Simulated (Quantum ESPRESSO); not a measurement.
Some values are withheld and marked by numbers in brackets.

### HfO2 (Fm-3m): modes at Γ and the response to a field

The structure is cubic, space group Fm-3m (No. 225). Conventional cell: a = 5.022 Å, b = 5.022 Å, c = 5.022 Å, α = 90.00°, β = 90.00°, γ = 90.00°. Nearest to Hf lie 8 O at 2.17 Å. Nearest to O lie 4 Hf at 2.17 Å. Farther neighbours and most contacts between anions are not listed.

| Quantity | Value |
| --- | --- |
| method | DFT PBEsol, scalar-relativistic, plane waves, PseudoDojo norm-conserving pseudopotentials |
| program | Quantum ESPRESSO 7.5 |
| settings of one run | cutoff 92 Ry, 8×8×8 k-mesh, fixed occupations, response threshold 1.00e-18, field response on, q point (0, 0, 0) |
| notes | These are harmonic frequencies at zero temperature: anharmonic shifts and linewidths and thermal expansion are left out. Spin-orbit coupling is left out, which can matter for the heavy elements here. |
| space group after relaxation | Fm-3m |
| volume per atom | 10.6 Å³ |
| gap on the k-mesh | 3.78 eV |
| highest optical zone-centre mode (no LO-TO term) | 585.7 cm⁻¹ |
| lowest optical zone-centre mode | 236.9 cm⁻¹ |
| highest mode moved by the LO-TO term | [1] |
| mean high-frequency dielectric constant | 5.23 |
| largest Born charge in size (third of the trace) | 5.52 e |
| mean static dielectric constant | 36.3 |
| imaginary optical modes at the zone centre (no q mesh in this session) | none |

**Question.** What are the withheld values?

[1] highest mode moved by the LO-TO term (HfO2): 624.3 cm⁻¹. Along the directions run, the highest mode that the macroscopic field moves lies at 624 cm⁻¹.

Wall times in the study that this comes from, which may hold more runs than are used here (PBEsol, HfO2, 3 atoms), on shared hosts:

| program | run | k-mesh | cutoff | hardware | runs | wall time |
| --- | --- | --- | --- | --- | --- | --- |
| Quantum ESPRESSO's pw.x | SCF | 6×6×6 | 92 Ry | 4 MPI ranks of Arm Neoverse V1 | 1 | 6.3 s |
| Quantum ESPRESSO's pw.x | cell relaxation | 8×8×8 | 110 Ry | 4 MPI ranks of Arm Neoverse V1 | 1 | 77 s |
| Quantum ESPRESSO's pw.x | SCF | 8×8×8 | 92 Ry | 4 MPI ranks of Arm Neoverse V1 | 3 | 21 s to 2.5 min each |
| Quantum ESPRESSO's ph.x | phonons by linear response | 8×8×8 | 92 Ry | 4 MPI ranks of Arm Neoverse V1 | 1 | 5 min |
| Quantum ESPRESSO's dynmat.x | zone-centre modes, IR and Raman | 8×8×8 | 92 Ry | 1 thread of Arm Neoverse V1 | 2 | 0.45 s each |

Each time is that of one step. Some steps read the files of earlier runs, which need not all be listed here.

[Hosts, paths, dates, database ids (printed as entryN), source tags and the programs' standing remarks are cut or masked in the printed files.]
